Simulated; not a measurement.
# Squeezing and shearing glassy CaAl2SiO6 (130 atoms): runs compared

Aim: relax glassy CaAl2SiO6 (130 atoms), then change its volume and shape to read moduli from the stress.

Computed with an electronic-structure code: Kohn-Sham DFT, PBE, PAW (set soft_2), plane waves.

## (1) The cell as built

The cell holds 130 atoms: 26 Al, 13 Ca, 78 O and 13 Si. Its edges and angles: a = 11.756 Å, b = 11.756 Å, c = 11.756 Å, α = 90.0°, β = 90.0°, γ = 90.0°. 130 atoms (26 Al, 13 Ca, 78 O, 13 Si) placed at random at 2.9 g/cm³, melted at 4500 K for 20 ps at fixed volume with the Morse and Coulomb pair potential with partial charges (Pedone, Malavasi, Menziani, Cormack and Segre, J. Phys. Chem. B 110, 11780 (2006)). Quenched from 4500 K to 300 K at 20 K/ps and fixed volume, held 5 ps.

Limits known from the start: The quench rate of 20 K/ps is orders of magnitude faster than experiment, which tends to freeze in extra defects. The starting topology of bonds comes from the classical model, and needn't be the one that DFT or experiment would give. Only the Γ point is sampled.

## (2) The reference run

The reference is a single point at the end of the relaxation.

Every strained cell starts from the geometry of this run, and its atoms are relaxed with the cell held.

Its input, with most atom lines left out:

```yaml
crystal:
  lattice:
    - [11.86329, -0.01192, -0.22923]
    - [-0.01192, 11.95708, 0.15657]
    - [-0.22923, 0.15657, 12.10648]
  atoms:
    - { symbol: Al, position: [0.77405, 0.44648, 0.07962] }
    - { symbol: Al, position: [0.44126, 0.85116, 0.48486] }
    - { symbol: Al, position: [0.34194, 0.89578, 0.11458] }
    - { symbol: Al, position: [0.23615, 0.11761, 0.25717] }
    - { symbol: Al, position: [0.01286, 0.33394, 0.17281] }
    - { symbol: Al, position: [0.175, 0.76096, 0.92821] }
    - { symbol: Al, position: [0.43895, 0.09263, 0.40464] }
    [... atom lines 8 to 130 left out ...]
kpoints:
  mp_grid: { grid: [1, 1, 1] }
hamiltonian:
  xc: pbe
scf:
  occupations: { method: fixed }
output:
  forces: true
  stress: true
  populations: true
  dos:
    method: { smearing: { sigma: 0.1 } }
    de: 0.1
    projected: { site_lists: { Al: [Al], Ca: [Ca], O: [O], Si: [Si] } }
  eigenvalues: true
  write_density: true
  write_potential: true
  volumetric_format: npy
```

| Property | Result |
| --- | --- |
| free energy per atom | -694.6365 eV/atom |
| r.m.s. force component | 0.01026 eV/Å |
| pressure | -0.004415 GPa |

Filled and empty levels are parted by 3.71 eV (at Γ alone); a semilocal functional tends to put such gaps too low. In a disordered cell it changes from sample to sample, and tail or defect levels can set it.

## (3) The runs

Each row is one run, on 4 threads of Arm Neoverse V2, shared host. The free energy is the program's total, comparable only between runs with the same functional, potentials and atoms.

```
                                 run  atoms    outcome  ionic steps, all passes  free energy (eV)     time  host memory (GiB)
           Single point at the start    130  converged                        -        -90290.867     16 s                2.1
              Cell and atoms relaxed    130  converged                       25        -90302.743    7 min                2.2
Single point at the relaxed geometry    130  converged                        -        -90302.743     35 s                2.5
                         Volume -3 %    130  converged                        9        -90302.378  3.9 min                2.4
                         Volume +3 %    130  converged                       18        -90302.482  8.1 min                2.6
                         Volume -6 %    130  converged                       14        -90301.338  5.4 min                2.4
                         Volume +6 %    130  converged                       10        -90301.697  4.4 min                2.7
                        Volume -10 %    130  converged                       15        -90298.806  5.5 min                2.3
            Stretched by 1 % along x    130  converged                        5        -90302.675  2.2 min                2.5
           Compressed by 1 % along x    130  converged                        7        -90302.678    3 min                2.4
                Sheared by 2 % in xy    130  converged                        5        -90302.663  2.1 min                2.5
```

In some runs the program notes that the SCF threshold is loose for the stress.

## (4) Pressure against volume

Atoms are relaxed at each volume, in the scaled cell.

```
volume change (%)  volume (Å³/atom)  energy change (meV/atom)  pressure (GPa)  largest move on relaxing (Å)  bonds  gap (eV)
              -10            11.883                     30.28            7.76                          0.92    256                4.08
               -6            12.411                     10.81            4.60                          0.83    247                3.95
               -3            12.807                      2.81            2.33                          0.21    242                3.81
               +0            13.203                      0.00            0.00                             -    241                3.71
               +3            13.599                      2.01           -1.60                          0.45    238                3.59
               +6            13.995                      8.05           -3.25                          0.54    238                3.47
```

## (5) Uniaxial strain and shear

Stress (GPa, compression positive) less that of the relaxed cell, atoms relaxed:

```
                   strain      xx      yy      zz      xy  energy change (meV/atom)
 stretched by 1 % along x  -1.152  -0.463  -0.399   0.087                      0.52
compressed by 1 % along x   1.213   0.488   0.451  -0.089                      0.50
     sheared by 2 % in xy   0.160   0.061   0.241  -0.786                      0.62
```

## (6) Outcome

The bulk modulus, from the slope of pressure against ln V over the three points nearest the relaxed volume, is 65.6 GPa; between neighbouring points the slope runs 73, 72, 77, 54 and 57 GPa from the smallest volume up, without a steady fall, so no pressure derivative is given. The count of bonds runs from 238 to 256 over the series, so at some points contacts cross the cutoffs. At -10 %, -6 % and +6 % some atom moved by over 0.5 Å on relaxing, so those points may sit in another local minimum. The gap goes from 4.08 eV at the smallest volume to 3.47 eV at the largest, -3.8 eV per unit of ln V by a straight line, on the run's k-points. In the Cartesian axes of the cell, finite differences give C11 = 118, C12 = 47.6, C13 = 42.5 and C66 = 39.3 GPa (the shear of 2 % is the engineering strain, εxy = 0.01). The mean of C11, C12 and C13, which equals the bulk modulus in a cubic or isotropic solid, is 69.4 GPa: it agrees with the bulk modulus within 10 %. For an isotropic solid C66 would equal (C11 − C12)/2 = 35.3 GPa; so small a sample needn't be isotropic, and C66 rests on one shear. With the bulk modulus and C66 as K and G, Young's modulus would be about 98 GPa and Poisson's ratio 0.25.

**Limits.** Strains are finite and relaxations stop at the force tolerance of the input, which can leave moduli too stiff; they are those of a static cell at zero temperature. Volumes are changed with the cell's shape held, so in an anisotropic solid the modulus lies over the one under free hydrostatic load. The program notes that the SCF threshold of the relaxations is loose for the stress.

The DFT runs together took 42 min of wall time.

[Logs are printed without paths, hosts, clocks, repeated set-up lines and the standing remarks that a program may print on its own settings, such as how far it seeks lower states.]

[Hosts, paths, dates, database ids (printed as entryN), source tags and the programs' standing remarks are cut or masked in the printed files.]
